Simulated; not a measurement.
# C (Fd-3m): Zr_C, q = +1, part 2 of 2

How does the lattice of C (Fd-3m) respond to Zr_C at charge +1, and which states lie at the filling edge? The model is a cell of 128 host atoms with 1 C taken out and 1 Zr put in.

Plane-wave PAW DFT, PBEsol; relaxation and single points of a defect supercell at fixed charge in a uniform background.

So far: Set-up; Relaxing the atoms, PBEsol.

### 3. Levels and charges at this geometry

Level of this step: plane-wave PAW DFT, PBEsol; single point of a charged defect supercell on the structure relaxed with PBEsol; PAW set soft_1.

Defect states can disperse in a cell of this size, so the energy is taken again at a 2×2×2 shifted mesh, on the relaxed structure. This run also reports how far each state near the gap is spread, and the spin density at the nuclei.

The sampling is now a 2×2×2 shifted mesh.

Contents of qp1_M1.point/input.yaml:

```yaml
crystal:
  checkpoint: "../qp1_M1.relax.run"
  host: checkpoint
total_charge: 1
basis:
  ecutwfc: 420
  xc_grid: 2
hamiltonian:
  xc: pbesol
  pseudopotentials: { kind: paw, paw: { folder: soft_1 }, xc_functional: pbe }
kpoints:
  mp_grid: { grid: [2, 2, 2], shift: [0.5, 0.5, 0.5] }
magnetization:
  spin_polarized: true
  initial_magnetization: 1
  spin_locking: { lock_magnetization: hard }
scf:
  occupations: { method: fermi_dirac, width: 0.01 }
  max_iter: 60
output:
  forces: true
  eigenvalues: true
  charged_corrections:
    epsilon: 5.87
    static_epsilon: 5.87
    defect_position: [0.5, 0.5, 0.5]
  eigenstates: { localisation: true }
  populations: true
  efg: {}
checkpoint:
  read: "../qp1_M1.relax.run"
  write: "../qp1_M1.point.run"
  compress: false
  write_wavefunctions: false
  write_every: 100000
```

On the command line:

```console
dft run input.yaml --threads 4 --pin off --max-ram 7536MiB --backend cpu --events-out ev --progress --plain --runs-dir out
```

Numbers of over 12 decimals in the logs are rounded to 6 here.

Output:

```text
[...]
crystal.checkpoint: the structure is that of <dir>, a `relax` run, at its step 31: its result, under pbesol at a charge of 1 e; 128 atoms read, 0 with a starting moment; crystal.structure_sha256 for this input is
Zr: output.efg is read without spin–orbit coupling, which moves field gradients at and beside such atoms by some per cent and up to a factor of two; PAW files take it under magnetization.noncollinear and magnetization.spin_orbit
[...]
Crystal: 128 atoms, lattice volume = 718.100 Å³
Basis set: ecut = 420 eV, 14163 PW (Γ), exchange–correlation on 144×144×144 points (8 copies of the dense FFT grid, shifted against one another)
Bands: 388, of which v1, the nominal top of the filled ones, is band 260 counted from 1 (259 counted from 0)
Symmetry: 1 space group operations
[...]
k-points: 4 of 8 (time reversal used)
[...]
Stability of the state it starts from, as read at its close in the collinear treatment: not read negative (Ritz values of 1 − χ₀K, real part plus size of imaginary part, from 0.93 to 1.2, by its mixing steps under no symmetry); [...]
Starting moments: Σ|m| = 1 μB on 128 of 128 sites; this step starts from the density that it was given
[...]
iter 1 solved again at ethr=7.97e-6 eV; its pass at ethr=3.10e-3 eV (dr2=4.14e-2 eV) is discarded
[...]
SCF iter   9: F=-35456.389886 eV  HF=-35456.389886 eV  |F-HF|=7.28e-12  |Δ(HF+E_count)|=   3.00e-9  Δρ=1.43e-7 (↑1.43e-7 ↓1.30e-7)  dr2=1.62e-10  dr2_m=7.55e-11  M=1.000 μB ∫|m|=1.058 μB  ethr=1.00e-12  ⟨swp⟩=2.9  Hψ=5226  notcnv=0
SCF 1 converged in 9 iterations: F = -35456.389886 eV  dr2 = 1.62e-10
[...]
SCF converged after 9 iterations
[...]
Magnetization: 1.0000 μB (260.0000 up, 259.0000 down)
Absolute magnetization: 1.0618 μB (∫|ρ↑−ρ↓|, with the PAW one-centre terms)
[...]
Per-site moments (μB) at R_I (Å): [(3.1663939299581635e-5, 0.633913), (0.000679133, 0.633628), (2.071426473493691e-5, 0.632470), [... 125 left out ...]
Free energy (F): -35456.389886 eV
[...]
Internal energy: -35456.389886 eV  (E = F + TS)
E sigma→0 (E₀):  -35456.389886 eV
Entropy (-TS):   -0.000000 eV (-0.000 meV/atom)
Fermi energy:    14.311822 (↑ 15.758552, ↓ 14.246954) eV
[...]
--- Forces (eV/Å), atoms counted from 1 ---
  atom   1  C      0.01990033     0.03412346     0.03364647
  atom   2  C     -0.02078476    -0.03518977    -0.03478431
  [... 50 atoms left out ...]
  atom  53  C     -0.01448079     0.02681988     0.02664588
  atom  54  C      0.01479220    -0.07927794    -0.07618212
  [... 23 atoms left out ...]
  atom  78  C      0.03325581    -0.33866078     0.18005605
  [... 5 atoms left out ...]
  atom  84  C      0.02622480     0.16864947    -0.34085258
  atom  85  Zr    -0.22899776     0.10958389     0.10093777
  atom  86  C     -0.01817433    -0.06120422    -0.06205926
  atom  87  C      0.02888058     0.05001294    -0.03648482
  [... 5 atoms left out ...]
  atom  93  C      0.02929010    -0.03651161     0.04999694
  [... 15 atoms left out ...]
  atom 109  C     -0.10634318     0.20198263     0.03478835
  [... 7 atoms left out ...]
  atom 117  C     -0.02980782     0.05377070     0.05321978
  [... 11 atoms left out ...]
  max |Σ_I F_I| component: 4.93e-6 eV/Å
--- PAW observables at the nuclei: V_zz in 10²¹ V/m², potentials from the cell's mean, atoms counted from 1 ---
  [... 104 lines on atoms farther from the defect left out ...]
  atom  53  C  V_zz =    -0.838822   η = 0.3495   by run symmetry: allowed
            electrostatic potential = -418.950519 V   contact ρ = 860.010358 e/Å³   contact ρ_s (e/Å³): all electrons -0.007129, valence +0.001121
  atom  54  C  V_zz =    -4.681215   η = 0.3665   by run symmetry: allowed
[...]
atom  78  C  V_zz =    -3.345285   η = 0.4765   by run symmetry: allowed
[...]
atom  84  C  V_zz =    -3.350829   η = 0.4781   by run symmetry: allowed
[...]
atom  85  Zr V_zz =    -5.387361   η = 0.5415   by run symmetry: allowed
[...]
atom  86  C  V_zz =    -3.942111   η = 0.0145   by run symmetry: allowed
[...]
atom  87  C  V_zz =    -0.326281   η = 0.5749   by run symmetry: allowed
[...]
atom  93  C  V_zz =    -0.327113   η = 0.5742   by run symmetry: allowed
[...]
atom 109  C  V_zz =    +0.552618   η = 0.5834   by run symmetry: allowed
[...]
atom 117  C  V_zz =    -0.431241   η = 0.6785   by run symmetry: allowed
[...]
--- Charged-cell corrections in eV (Makov–Payne, q = +1.000 e, ε = 5.870) ---
[...]
E_corr1          = +0.395605  (monopole, q²α_M/2εL)
[...]
--- Band table (eV; the first three rows and the last of 8) ---
[...]
[... further k-points left out ...]
--- Löwdin populations: 128 sites ---
  site symbol       q [e]    m [muB]
     0      C      3.9822    -0.0000
     1      C      3.9824     0.0011
  [... 50 atoms left out ...]
    52      C      3.9887     0.0083
    53      C      4.1243     0.0399
  [... 23 atoms left out ...]
    77      C      4.0656     0.1874
  [... 5 atoms left out ...]
    83      C      4.0657     0.1867
    84     Zr     11.1457     0.2272
    85      C      4.2378     0.0085
    86      C      3.9753     0.0024
  [... 5 atoms left out ...]
    92      C      3.9753     0.0024
  [... 15 atoms left out ...]
   108      C      3.9825     0.0173
  [... 7 atoms left out ...]
   116      C      3.9794     0.0021
  [... 11 atoms left out ...]
  spilling = 0.003291 (of n_electrons = 519.000000)
```

Elapsed: 3.5 min, on 4 threads of Arm Neoverse V2, shared host; peak memory 5.6 GiB.

The column dr2 measures how far the density is from self-consistency, as an energy; F and HF (Harris–Foulkes) agree once it is small.

Under PBEsol at a 2×2×2 shifted mesh the largest force component on this structure is 0.34 eV/Å, so it isn't at rest in these settings.

From eigenstates.tsv, first k-point; energies on the run's zero. The participation number counts the atoms that a state is spread over, of 128; bands count from 0.

```csv
spin,band,energy (eV),occupation,participation,largest share on,share
down,253,12.797,1.00,41.4,Zr85,0.08
down,254,13.136,1.00,58.6,C84,0.06
down,255,13.328,1.00,44.0,C54,0.10
down,256,13.470,1.00,96.3,C84,0.03
down,257,13.754,1.00,10.5,C86,0.27
down,258,13.969,1.00,22.3,C54,0.14
down,259,14.378,0.00,12.3,Zr85,0.18
down,260,17.380,0.00,5.1,Zr85,0.43
down,261,17.412,0.00,5.5,Zr85,0.41
down,262,18.211,0.00,69.2,Zr85,0.06
down,263,18.230,0.00,85.9,C77,0.03
up,254,13.058,1.00,85.4,C86,0.04
up,255,13.284,1.00,33.1,C54,0.13
up,256,13.392,1.00,66.2,C84,0.05
up,257,13.677,1.00,10.1,C86,0.28
up,258,13.900,1.00,25.6,C54,0.14
up,259,14.082,1.00,18.9,Zr85,0.14
up,260,17.300,0.00,4.9,Zr85,0.44
up,261,17.307,0.00,5.3,Zr85,0.42
up,262,18.142,0.00,49.3,Zr85,0.09
up,263,18.199,0.00,80.3,Zr85,0.03
up,264,18.331,0.00,102.2,Zr85,0.03
```

Under PBEsol at the first k-point of a 2×2×2 shifted mesh, the highest filled state is spin up, spread over 19 of 128 atoms, and the lowest empty one, 0.30 eV above it, is spin down, spread over 12 of 128 atoms.

Valence electrons by atom (Löwdin), nearest atoms first, with the excess over far atoms of the same element, which can also hold differences between inequivalent host sites (the log counts sites from 0):

```csv
atom,distance from the centre (Å),electrons,excess
Zr85,0.44,11.146,-
C86,1.67,4.238,0.256
C54,1.90,4.124,0.142
C78,2.01,4.066,0.083
C84,2.02,4.066,0.083
C87,2.52,3.975,-0.007
C93,2.52,3.975,-0.007
C117,2.53,3.979,-0.003
```

The largest moments in the atoms' spheres: C78 0.10, C84 0.09, Zr85 0.09, C102 0.02, C114 0.02, C54 0.02 μB.

Contact couplings A = (2/3) μ0 ge μB gN μN ρs / (2S h), for each element's most abundant magnetic isotope:

```csv
atom,isotope,distance from the centre (Å),contact spin density (e/Å³),A (MHz)
Zr85,91Zr,0.44,0.720,-44.5
C102,13C,3.92,0.0917,15.3
C114,13C,3.93,0.0912,15.2
C78,13C,2.01,0.0890,14.8
C84,13C,2.02,0.0884,14.7
C61,13C,2.59,0.0581,9.7
C55,13C,2.59,0.0580,9.7
C65,13C,5.02,0.0372,6.2
C72,13C,3.93,0.0288,4.8
C90,13C,3.94,0.0287,4.8
```

From the caveats of place-levels on the PBEsol run of this state at a 2×2×2 shifted mesh, each cut to its opening words:

- charge +1 (1 μB): it parts from the run at its places by a charge that spreads by about 1.6 Å along one vector (1.4 Å or more is wide), by its potential at epsilon 5.87, taken [...]

### 4. Summary of results

```yaml
charge: +1
total_moment: 1.00 μB, locked in the input
energy_gained_in_the_first_finished_relaxation_of_this_state_as_set_up: 28.32 eV, from the randomly displaced start
largest_displacement_from_the_ideal_sites: 0.48 Å
neighbours_of_zr85: C 1.89, C 1.89, C 1.90, C 2.10, C 2.23, C 2.23, C 2.28 Å
correction_by_place_levels_image_charge_and_alignment_pbesol: 0.71 eV
move_of_zr85_off_its_site: 0.44 Å
highest_filled_state_at_the_first_k_point: spin up, spread over 19 of 128 atoms
lowest_empty_state_at_the_first_k_point: 0.30 eV above it, spin down, spread over 12 of 128 atoms
```

At charge +1 the cell relaxes by 28.32 eV from its start (a figure that depends in part on that start) in its first finished relaxation; after the last one (PBEsol) atoms stand up to 0.48 Å from the ideal sites; at the first k-point the highest filled state is spread over 19 of 128 atoms and the lowest empty one lies 0.30 eV above it. place-levels (PBEsol) holds charge +1 at 1 μB, and puts (+1/0) at 0.20 eV above the valence top, with a gap of 4.02 eV. The energy fell by 28.315 eV from the randomly displaced start; against the sites as typed, C78 ends farthest off, by 0.48 Å, once the mean shift is taken out. Against a neutral run at the same places, place-levels reads the difference in charge as wide (1.58 Å where it is widest against the cell, wide from 1.42 Å); the carrier so read can be that of either run. Keep in mind: PBEsol makes the gap too small and tends to spread out bound carriers; force components of up to 0.34 eV/Å remain in a run at the final settings.

[Logs are printed without paths, hosts, clocks, repeated set-up lines and the standing remarks that a program may print on its own settings, such as how far it seeks lower states.]

[Hosts, paths, dates, database ids (printed as entryN), source tags and the programs' standing remarks are cut or masked in the printed files.]

[A defect's name tells the site on which it was built; relaxed atoms can leave that site.]

[For some hosts the program warned that the k-mesh of the response run may be too coarse for force constants and the static dielectric constant; such warnings are not shown here.]
